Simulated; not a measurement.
# SiC (P6_3mc): Si_C (site 1), q = −1, part 2 of 2

Wanted: the geometry of Si_C (site 1) at charge −1 in SiC (P6_3mc), and the states that it brings. We take a cell of 108 host atoms with 1 C taken out and 1 Si put in.

Plane-wave PAW DFT, r2SCAN; relaxation and single points of a defect supercell at fixed charge in a uniform background.

So far: The structure; Relaxation, r2SCAN.

### 2. Relaxation, r2SCAN (continued)

Level of this step: plane-wave PAW DFT, r2SCAN; relaxation of all atoms of a defect supercell at fixed charge in a uniform background; PAW set soft_1.

The steps of the relaxation:

| step | energy less that of the first step (eV) | largest force component (eV/Å) |
| --- | --- | --- |
| 1 | 0.0000 | 12.7000 |
| 2 | -6.5204 | 2.6762 |
| 3 | -8.1179 | 0.6136 |
| 4 | -8.1713 | 0.1333 |
| 5 | -8.1722 | 0.0809 |
| 6 | -8.1761 | 0.0102 |
| 7 | -8.1761 | 0.0102 |

The atoms that moved most (Å, from the sites as typed, ahead of the random displacement, the mean shift of all atoms taken out):

| atom | dx | dy | dz | length |
| --- | --- | --- | --- | --- |
| Si51 | 0.006 | -0.003 | 0.290 | 0.291 |
| Si101 | -0.005 | 0.230 | -0.092 | 0.248 |
| Si53 | -0.202 | -0.111 | -0.092 | 0.248 |
| Si89 | 0.181 | -0.107 | -0.092 | 0.229 |
| C93 | 0.046 | 0.021 | 0.075 | 0.091 |
| C45 | 0.006 | -0.049 | 0.076 | 0.090 |
| C104 | -0.015 | 0.050 | -0.065 | 0.083 |
| C57 | -0.034 | 0.020 | 0.073 | 0.083 |

The largest force component ends at 0.0102 eV/Å, within the tolerance of 0.02 eV/Å. The energy fell by 8.18 eV, counted from the randomly displaced start.

Neighbours of Si59 at the end:

| atom | distance (Å) |
| --- | --- |
| Si89 | 2.136 |
| Si53 | 2.139 |
| Si101 | 2.140 |
| Si51 | 2.148 |
| C23 | 3.120 |
| C71 | 3.121 |
| C11 | 3.126 |
| C107 | 3.126 |
| C95 | 3.129 |
| C57 | 3.131 |
| C47 | 3.131 |
| C45 | 3.148 |
| C93 | 3.149 |
| Si50 | 3.172 |
| C92 | 3.183 |

### 3. Single point on the relaxed structure

Defect states can disperse in a cell of this size, so the energy is taken again at a 2×2×2 shifted mesh, on the relaxed structure. This run also reports how far each state near the gap is spread, and the spin density at the nuclei.

The sampling is now a 2×2×2 shifted mesh.

Input file qm1_M1.point/input.yaml:

```yaml
crystal:
  checkpoint: "../qm1_M1.relax.run"
  host: checkpoint
total_charge: -1
basis:
  ecutwfc: 500
  xc_grid: 2
hamiltonian:
  xc: r2scan
  pseudopotentials: { kind: paw, paw: { folder: soft_1 } }
kpoints:
  mp_grid: { grid: [2, 2, 2], shift: [0.5, 0.5, 0.5] }
magnetization:
  spin_polarized: true
  initial_magnetization: 1
  spin_locking: { lock_magnetization: hard }
scf:
  occupations: { method: fermi_dirac, width: 0.01 }
  max_iter: 100
output:
  forces: true
  eigenvalues: true
  charged_corrections:
    epsilon: [7.09, 7.09, 7.35]
    static_epsilon: [10.43, 10.43, 10.95]
    defect_position: [0.555556, 0.444444, 0.541528]
  eigenstates: { localisation: true }
  populations: true
  efg: {}
  band_densities: [{ bands: [v1, v1] }, { bands: [c1, c1] }]
  write_density: true
  write_potential: true
  volumetric_format: npy
checkpoint:
  read: "../qm1_M1.relax.run"
  write: "../qm1_M1.point.run"
  compress: false
  write_wavefunctions: false
  write_every: 100000
```

Started as:

```bash
$ dft run input.yaml --threads 8 --pin off --max-ram 15073MiB --backend cpu --events-out ev --progress --plain --runs-dir out
```

Numbers of over 12 decimals in the logs are rounded to 6 here.

Output:

```text
[...]
crystal.checkpoint: the structure is that of <dir>, a `relax` run, at its step 7: its result, under r2scan at a charge of -1 e; 108 atoms read, 0 with a starting moment; crystal.structure_sha256 for this input is
[...]
Crystal: 108 atoms, lattice volume = 1116.095 Å³
Basis set: ecut = 500 eV, 28399 PW (Γ), exchange–correlation on 144×144×240 points (8 copies of the dense FFT grid, shifted against one another)
Bands: 325, of which v1, the nominal top of the filled ones, is band 217 counted from 1 (216 counted from 0)
Symmetry: 1 space group operations
[...]
k-points: 4 of 8 (time reversal used)
[...]
Stability of the state it starts from, as read at its close in the collinear treatment: not read, because the mixer in use, unlike msr1, does not test its closes by its own steps (another_mixer); its run was given moments
Starting moments: Σ|m| = 1 μB on 108 of 108 sites; this step starts from the density that it was given
[...]
SCF iter   1: F=—  HF=-48502.599734 eV  |F-HF|=—  |Δ(HF+E_count)|=         —  Δρ=1.56e-3 (↑1.52e-3 ↓1.56e-3)  dr2=9.00e-2  dr2_τ=1.15e-3  dr2_m=2.00e-3  M=1.000 μB ∫|m|=1.075 μB  β_m=1.20  ethr=2.15e-5  ⟨swp⟩=8.6  Hψ=19406  notcnv=0  defer=1
[...]
spin=Collinear: Kerker preconditioning applied to the charge; magnetization (m = ρ↑ − ρ↓) channel mixes plain (no charge-response kernel on spin).
SCF iter   2: F=—  HF=-48502.614005 eV  |F-HF|=—  |Δ(HF+E_count)|=   1.43e-2  Δρ=1.12e-3 (↑1.09e-3 ↓1.12e-3)  dr2=5.61e-2  dr2_τ=1.22e-4  dr2_m=1.55e-4  M=1.000 μB ∫|m|=1.081 μB  β_m=1.20  ethr=2.08e-5  ⟨swp⟩=5.1  Hψ=4842  notcnv=0  defer=2  κ⁻¹=1.0e0(r=1)
[...]
SCF iter  12: F=-48502.615270 eV  HF=-48502.615270 eV  |F-HF|=4.15e-10  |Δ(HF+E_count)|=   5.75e-9  Δρ=4.50e-7 (↑4.14e-7 ↓4.50e-7)  dr2=4.60e-9  dr2_τ=3.85e-11  dr2_m=2.11e-10  M=1.000 μB ∫|m|=1.103 μB  ethr=7.78e-12  ⟨swp⟩=7.0  Hψ=12526  notcnv=0
SCF 1 converged in 12 iterations: F = -48502.615270 eV  dr2 = 4.60e-9
[...]
this state was not tested for a lower state beside it, because the mixer in use, unlike msr1, does not test its closes by its own steps (another_mixer; see scf.mixing.algorithm and scf.lower_state_search)
SCF converged after 12 iterations
Magnetization: 1.0000 μB (217.0000 up, 216.0000 down)
Absolute magnetization: 1.1066 μB (∫|ρ↑−ρ↓|, with the PAW one-centre terms)
[...]
Per-site moments (μB) at R_I (Å): [(0.00197648, 0.776611), (0.00185334, 0.770450), (0.00308603, 0.776600), [... 105 left out ...]
Free energy (F): -48502.615270 eV
[...]
Internal energy: -48502.610707 eV  (E = F + TS)
E sigma→0 (E₀):  -48502.612989 eV
Entropy (-TS):   -0.004563 eV (-0.042 meV/atom)
Fermi energy:    12.147031 (↑ 12.180334, ↓ 11.063972) eV
[...]
--- Forces (eV/Å), atoms counted from 1 ---
  atom   1  Si    -0.05379534     0.02162736     0.02753130
  atom   2  Si     0.03636643    -0.01015863    -0.02618846
  [... 8 atoms left out ...]
  atom  11  C     -0.10154061    -0.04409819    -0.05948645
  [... 11 atoms left out ...]
  atom  23  C     -0.06680452     0.05368632    -0.03203285
  [... 23 atoms left out ...]
  atom  47  C      0.00278296     0.06417524    -0.00056981
  [... 3 atoms left out ...]
  atom  51  Si    -0.00275364     0.00581644    -0.15276325
  [... 1 atom left out ...]
  atom  53  Si     0.12750964     0.03438366     0.06763773
  [... 5 atoms left out ...]
  atom  59  Si    -0.01638552     0.01373990    -0.01570748
  [... 11 atoms left out ...]
  atom  71  C     -0.07371464     0.03076399    -0.04272763
  [... 17 atoms left out ...]
  atom  89  Si     0.06009128    -0.02643847     0.03300783
  [... 5 atoms left out ...]
  atom  95  C     -0.03588424     0.01456649     0.00064028
  [... 5 atoms left out ...]
  atom 101  Si     0.02816020    -0.13007821     0.06967941
  [... 7 atoms left out ...]
  max |Σ_I F_I| component: 4.79e-2 eV/Å
--- PAW observables at the nuclei: V_zz in 10²¹ V/m², potentials from the cell's mean, atoms counted from 1 ---
  [... 20 lines on atoms farther from the defect left out ...]
  atom  11  C  V_zz =    -0.889322   η = 0.6617   by run symmetry: allowed
            electrostatic potential = -418.706851 V   contact ρ = 865.548526 e/Å³   contact ρ_s (e/Å³): all electrons +0.038958, valence +0.035046
  [... 22 lines on atoms farther from the defect left out ...]
  atom  23  C  V_zz =    -0.823759   η = 0.5248   by run symmetry: allowed
[...]
atom  47  C  V_zz =    -0.821345   η = 0.5454   by run symmetry: allowed
[...]
atom  51  Si V_zz =    -1.951109   η = 0.0434   by run symmetry: allowed
[...]
atom  53  Si V_zz =    -2.415207   η = 0.0461   by run symmetry: allowed
[...]
atom  59  Si V_zz =    -0.146336   η = 0.6857   by run symmetry: allowed
[...]
atom  71  C  V_zz =    -0.826107   η = 0.5144   by run symmetry: allowed
[...]
atom  89  Si V_zz =    -2.571968   η = 0.0095   by run symmetry: allowed
[...]
atom  95  C  V_zz =    -0.819011   η = 0.5326   by run symmetry: allowed
[...]
atom 101  Si V_zz =    -2.407079   η = 0.0487   by run symmetry: allowed
[...]
F Makov-Payne    = n/a  (the rows are of the electrons' constant alone; dft place-levels tells what screens the charge)
[...]
--- Band table (eV; the first three rows and the last of 8) ---
[...]
[... further k-points left out ...]
--- Löwdin populations: 108 sites ---
  site symbol       q [e]    m [muB]
     0     Si      2.9412     0.0085
     1     Si      2.9380     0.0081
  [... 8 atoms left out ...]
    10      C      4.9763     0.0011
  [... 11 atoms left out ...]
    22      C      4.9789     0.0050
  [... 23 atoms left out ...]
    46      C      4.9781     0.0048
  [... 3 atoms left out ...]
    50     Si      3.1824     0.0207
  [... 1 atom left out ...]
    52     Si      3.1827     0.0099
  [... 5 atoms left out ...]
    58     Si      4.2046     0.0067
  [... 11 atoms left out ...]
    70      C      4.9788     0.0050
  [... 17 atoms left out ...]
    88     Si      3.1876     0.0135
  [... 5 atoms left out ...]
    94      C      4.9779     0.0048
  [... 5 atoms left out ...]
   100     Si      3.1826     0.0099
  [... 7 atoms left out ...]
  spilling = 0.010612 (of n_electrons = 433.000000)
--- Band densities, each state counted as filled ---
  window                                       electrons  max residual (eV)  cut levels
  bands: [v1, v1]                    1.000000 + 1.000000             4.5e-4           0
  bands: [c1, c1]                    1.000000 + 1.000000             3.6e-4           0
```

Run time: 5 min. Hardware: 8 threads of Arm Neoverse V1, shared host; peak memory 11 GiB; 39 min of CPU time.

The column dr2 measures how far the density is from self-consistency, as an energy; F and HF (Harris–Foulkes) agree once it is small.

Under r2SCAN at a 2×2×2 shifted mesh the largest force component on this structure is 0.20 eV/Å, so it isn't at rest in these settings.

From eigenstates.tsv, first k-point; energies on the run's zero. The participation number counts the atoms that a state is spread over, of 108; bands count from 0.

```csv
spin,band,energy (eV),occupation,participation,largest share on,share
down,210,8.868,1.00,69.9,C12,0.03
down,211,8.961,1.00,67.4,C72,0.03
down,212,9.067,1.00,73.5,C31,0.03
down,213,9.288,1.00,22.2,Si59,0.16
down,214,9.559,1.00,16.6,Si59,0.18
down,215,9.729,1.00,12.9,Si59,0.20
down,216,12.249,0.00,97.1,Si51,0.02
down,217,12.329,0.00,98.2,Si88,0.02
down,218,12.545,0.00,95.3,Si76,0.02
down,219,12.628,0.00,95.1,Si75,0.02
down,220,12.874,0.00,104.4,Si59,0.02
up,210,8.860,1.00,70.0,C12,0.03
up,211,8.952,1.00,67.4,C72,0.03
up,212,9.059,1.00,73.5,C31,0.03
up,213,9.280,1.00,22.3,Si59,0.15
up,214,9.545,1.00,16.8,Si59,0.18
up,215,9.716,1.00,13.0,Si59,0.20
up,216,12.195,0.18,95.6,Si51,0.02
up,217,12.288,0.00,97.6,Si88,0.02
up,218,12.492,0.00,94.1,Si76,0.02
up,219,12.586,0.00,94.7,Si75,0.02
up,220,12.830,0.00,104.2,Si59,0.02
```

Löwdin populations of the atoms near the centre, and their excess over far atoms of the same element, which can also hold differences between inequivalent host sites (the log counts sites from 0):

```csv
atom,distance from the centre (Å),electrons,excess
Si59,0.03,4.205,1.254
Si89,2.12,3.188,0.237
Si53,2.13,3.183,0.232
Si101,2.13,3.183,0.232
Si51,2.18,3.182,0.232
C11,3.12,4.976,-0.009
C23,3.12,4.979,-0.007
C47,3.12,4.978,-0.008
```

The atoms' spheres hold 0.19 of the 1 μB, none over 0.01 μB.

Isotropic hyperfine couplings from the contact spin densities (Fermi contact term with core polarisation, no dipolar part), the largest:

```
atom  isotope  distance from the centre (Å)  contact spin density (e/Å³)  A (MHz)
Si59     29Si                          0.03                        0.188    -24.7
C105      13C                          4.35                        0.111     18.5
  C9      13C                          4.35                        0.111     18.4
 C23      13C                          3.12                        0.107     17.8
 C71      13C                          3.13                        0.107     17.7
 C81      13C                          4.37                        0.101     16.9
 C45      13C                          3.17                       0.0994     16.6
 C93      13C                          3.17                       0.0994     16.6
Si51     29Si                          2.18                        0.120    -15.8
 C47      13C                          3.12                       0.0942     15.7
```

Spin density in the ac plane at fractional y = 0.444, through the centre, with atoms of Si and C within 0.45 Å of it.

Ten even steps from '_' (-0.36 × 1e-3 e/Å³) to '@' (9.88 × 1e-3 e/Å³), each cell a mean:
```
..____..::::::::..____..::::::::::..____..::::::::::
..________........________..........________........
____________________________________________________
______............______............____............
..____..::::::::....__..--==++++==::..__....::::::::
..____..::----::..____..--##@@@@**::______::::----::
..____..--====--::______..==####==..______..--====--
..________....::::....______......____________..::::
........____....::....______..::::..........____....
..__________......__________..::--::..__________....
________....::::________....__......______..::..____
____....::....______..::--::..________..::--==..____
........__________..........________........________
__________________________......____________________
______....::....________..::::::..________....::....
______........________............______..........__
____......____________......____________....______..
____......__________........__________......________
________..________________....____________..________
....______..::::::....______..::::::....______..::::
::::::..____....::::::..______..::::--::..______..::
....____________......____________......____________
________________________________..________________..
..____::::::..::..____..::::::::::..____..::::..::..
```
Columns run along a (9.2 Å), rows up along c (15.1 Å). Atoms in or near the plane, at fractional coordinates: Si at (0.22, 0.33), Si at (0.22, 0.67), C at (0.22, 0.21), C at (0.22, 0.54), Si at (0.56, 0.33), Si at (0.56, 0.69), C at (0.56, 0.21), Si at (0.56, 0.54), Si at (0.89, 0.33), Si at (0.89, 0.67), C at (0.89, 0.21), C at (0.89, 0.54).

Electrostatic potential energy in the ac plane at fractional y = 0.444, through the centre, with atoms of Si and C within 0.45 Å of it. With pseudopotentials it is smooth inside the atoms' cores, unlike the true potential.

Values in eV, 13 rows by 16 columns, each cell a mean:
```
  7   7  10  12  11   8   6   9  12  12  10   6   8  11  12  11
  6   6  10  12  12   8   5   9  12  12  10   5   7  11  12  11
  6   5   9  11  11   8   5   8  10  10   9   5   7  10  11  10
 10  10   3  -6  -3   8  10   3 -11 -11   1   9   9  -1  -7   1
  9  10  -9 -13 -16   4  11   4 -10 -10   1  11   7 -15 -12 -12
 10  10   1 -16  -6  10  11   2 -12 -11   0  11  11  -3 -16  -2
  3   2   4  -5   1   6   6   5  -6  -6   4   6   6   3  -5   3
 10  10   9   6   8  10  11  11   6   5  10  11  10   8   6   9
  8   8 -12 -14 -18   4   9  -2 -18 -17  -5   9   6 -18 -13 -15
 11  11   3 -13  -4  10  11   8  -8 -10   7  11  10  -2 -14   1
  4   4   0 -18 -10   5   2   5 -13 -15   4   3   5  -7 -18  -2
  8   8  11  12  12  10   8  10  12  12  11   8   9  12  12  12
  5   4  10  12  11   7   3   8  12  12   9   3   6  11  12  10
```
Columns run along a (9.2 Å; values clipped at the 3rd and 97th percentile), rows up along c (15.1 Å). Atoms in or near the plane, at fractional coordinates: Si at (0.22, 0.33), Si at (0.22, 0.67), C at (0.22, 0.21), C at (0.22, 0.54), Si at (0.56, 0.33), Si at (0.56, 0.69), C at (0.56, 0.21), Si at (0.56, 0.54), Si at (0.89, 0.33), Si at (0.89, 0.67), C at (0.89, 0.21), C at (0.89, 0.54).

Valence density in the ac plane at fractional y = 0.444, through the centre, with atoms of Si and C within 0.45 Å of it. It is the smooth field of the valence electrons, not physical close to the nuclei.

Values in e/Å³, 13 rows by 16 columns, each cell a mean:
```
0.3 0.3 0.1 0.1 0.1 0.2 0.3 0.2 0.1 0.1 0.2 0.3 0.2 0.1 0.1 0.1
0.6 0.6 0.2 0.1 0.1 0.4 0.7 0.4 0.1 0.1 0.3 0.6 0.5 0.2 0.1 0.2
0.3 0.3 0.2 0.1 0.1 0.3 0.4 0.2 0.1 0.1 0.2 0.3 0.3 0.1 0.1 0.1
0.4 0.4 0.3 0.2 0.3 0.4 0.4 0.4 0.3 0.2 0.4 0.4 0.4 0.3 0.2 0.3
0.3 0.3 0.4 0.3 0.3 0.3 0.2 0.3 0.4 0.4 0.3 0.2 0.3 0.3 0.3 0.3
0.3 0.2 0.8 1.4 1.0 0.3 0.2 0.4 0.4 0.4 0.4 0.2 0.3 0.9 1.4 0.9
0.3 0.3 0.6 0.9 0.7 0.3 0.3 0.4 0.3 0.3 0.4 0.3 0.3 0.7 0.9 0.7
0.3 0.3 0.2 0.2 0.2 0.3 0.3 0.2 0.2 0.2 0.2 0.3 0.3 0.2 0.2 0.2
0.4 0.4 0.4 0.2 0.3 0.4 0.4 0.4 0.3 0.2 0.4 0.4 0.4 0.3 0.2 0.4
0.2 0.2 0.5 1.0 0.7 0.2 0.1 0.3 0.9 0.9 0.4 0.1 0.2 0.7 1.0 0.6
0.4 0.3 0.8 1.3 1.1 0.5 0.3 0.6 1.2 1.3 0.7 0.3 0.4 1.1 1.3 0.9
0.2 0.3 0.2 0.1 0.1 0.2 0.3 0.2 0.1 0.1 0.2 0.3 0.2 0.2 0.1 0.2
0.6 0.7 0.3 0.1 0.1 0.5 0.7 0.4 0.1 0.1 0.3 0.7 0.5 0.2 0.1 0.2
```
Columns run along a (9.2 Å), rows up along c (15.1 Å). Atoms in or near the plane, at fractional coordinates: Si at (0.22, 0.33), Si at (0.22, 0.67), C at (0.22, 0.21), C at (0.22, 0.54), Si at (0.56, 0.33), Si at (0.56, 0.69), C at (0.56, 0.21), Si at (0.56, 0.54), Si at (0.89, 0.33), Si at (0.89, 0.67), C at (0.89, 0.21), C at (0.89, 0.54).

From the caveats of place-levels on the r2SCAN run of this state at a 2×2×2 shifted mesh, each cut to its opening words:

- charge −1 (1 μB): it parts from the run at its places by a charge that spreads by about 3.6 Å along one vector (1.4 Å or more is wide), by its potential at epsilon [7.09, 7.09, [...]
- charge −1 (1 μB): a band-filling correction moves a carrier to the host's band edge, which changes its energy by -0.335 eV
- charge −1 (1 μB): its alignment with the host at atomic sites is doubtful: the mean over the far sites moves by -0.0845 eV from their farther parts to their nearer, more than [...]
- charge −1 (1 μB): the host's ions (past the first shell or, of a walk that freed a part, those that it held) aren't shown at rest: they stand up to 0.087 Å off their sites, 2.90 [...]
- charge −1 (1 μB): its sublattices stand up to 0.0307 Å off the host's, which by the two runs' forces adds about +0.02 eV to its energy against the host's, and moves the band [...]
- charge −1 (1 μB): its moments are held at its close (magnetization.spin_locking), by a field of 0.033 eV a Bohr magneton, and its energy and levels are of the state that this [...]
- charge −1 (1 μB): flagged: stability check not made

### 4. Results

| Property | Result |
| --- | --- |
| charge | −1 |
| total moment | 1.00 μB, locked in the input |
| energy gained in the first finished relaxation of this state as set up | 8.18 eV, from the randomly displaced start |
| largest displacement from the ideal sites | 0.29 Å |
| neighbours of Si59 | Si 2.14, Si 2.14, Si 2.14, Si 2.15, C 3.12, C 3.12, C 3.13, C 3.13, C 3.13, C 3.13, C 3.13, C 3.15, C 3.15, Si 3.17 Å |
| move of Si59 off its site | 0.03 Å |
| states at the filling edge | filled in part |

In words: At charge −1 the cell relaxes by 8.18 eV from its start (a figure that depends in part on that start) in its first finished relaxation; after the last one (r2SCAN) atoms stand up to 0.29 Å from the ideal sites. place-levels (r2SCAN) holds charge −1 at 1 μB, and puts (0/−1) at 2.41 eV (with band filling) and (−1/−2) at 2.45 eV (with band filling) above the valence top, with a gap of 2.37 eV. The energy fell by 8.176 eV from the randomly displaced start; against the sites as typed, Si51 ends farthest off, by 0.29 Å, once the mean shift is taken out. Against a neutral run at the same places, place-levels reads the difference in charge as wide (3.63 Å where it is widest against the cell, wide from 1.39 Å); the carrier so read can be that of either run. Under r2SCAN at a 2×2×2 shifted mesh, some levels at the filling edge are filled in part, under a smearing of 0.01 eV. Under r2SCAN at a 2×2×2 shifted mesh, the place-levels run that reads this state adds a band-filling term of -0.34 eV, which it does where it finds carriers beyond a band edge of the host. Under r2SCAN the spin or a carrier reads as spread out; as far as it is, those hyperfine couplings shrink as the cell grows and aren't those of a centre alone. Keep in mind: r2SCAN makes the gap too small and tends to spread out bound carriers; force components of up to 0.20 eV/Å remain in a run at the final settings.

[Logs are printed without paths, hosts, clocks, repeated set-up lines and the standing remarks that a program may print on its own settings, such as how far it seeks lower states.]

[Hosts, paths, dates, database ids (printed as entryN), source tags and the programs' standing remarks are cut or masked in the printed files.]

[A defect's name tells the site on which it was built; relaxed atoms can leave that site.]

[For some hosts the program warned that the k-mesh of the response run may be too coarse for force constants and the static dielectric constant; such warnings are not shown here.]
